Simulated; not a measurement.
```
The energy per atom of In2S3 (I4_1/amd)
1.0
    -3.81733    3.81733   16.24925
     3.81733   -3.81733   16.24925
     3.81733    3.81733  -16.24925
In S
16 24
Direct
  0.92055 0.42055 0.50000
  0.17055 0.17055 0.00000
  0.82945 0.82945 0.00000
  0.57945 0.07945 0.50000
  0.70714 0.93844 0.23130
  0.52416 0.29286 0.23130
  0.06156 0.29286 0.76870
  0.04286 0.77416 0.73130
  0.04286 0.31156 0.26870
  0.68844 0.95714 0.73130
  0.22584 0.95714 0.26870
  0.70714 0.47584 0.76870
  0.37500 0.62500 0.25000
  0.37500 0.62500 0.75000
  0.87500 0.62500 0.25000
  0.37500 0.12500 0.75000
  0.78783 0.06081 0.27298
  0.48515 0.21217 0.27298
  0.93919 0.21217 0.72702
  0.96217 0.73515 0.77298
  0.96217 0.18919 0.22702
  0.81081 0.03783 0.77298
  0.26485 0.03783 0.22702
  0.78783 0.51485 0.72702
  0.45304 0.71291 0.25988
  0.80684 0.54696 0.25988
  0.28709 0.54696 0.74012
  0.29696 0.05684 0.75988
  0.29696 0.53709 0.24012
  0.46291 0.70304 0.75988
  0.94316 0.70304 0.24012
  0.45304 0.19316 0.74012
  0.62587 0.38308 0.75720
  0.13308 0.87587 0.25720
  0.61867 0.87587 0.74280
  0.12413 0.38133 0.25720
  0.12413 0.86692 0.74280
  0.13133 0.37413 0.75720
  0.61692 0.37413 0.24280
  0.62587 0.86867 0.24280
# method: plane-wave PAW DFT, PBEsol; relaxation of a reference phase for chemical potentials; PAW set soft_1
# program: unnamed code
# settings: cutoff 420 eV, 5×5×5 k-mesh, smearing width 0.01 eV, PAW set soft 1
# cost: 1 run, 13 min in all on 4 threads of Arm Neoverse N1, shared host (the runs of this entry)
# formation energy from In (body-centred tetragonal) and S (Pnnm): -0.594 eV/atom
# volume per atom, start and end: 24.05 and 23.68 Å³
# cell vectors at the end, lengths: 17.123, 17.123, 17.123 Å
```

[Logs are printed without paths, hosts, clocks, repeated set-up lines and the standing remarks that a program may print on its own settings, such as how far it seeks lower states.]

[Hosts, paths, dates, database ids (printed as entryN), source tags and the programs' standing remarks are cut or masked in the printed files.]
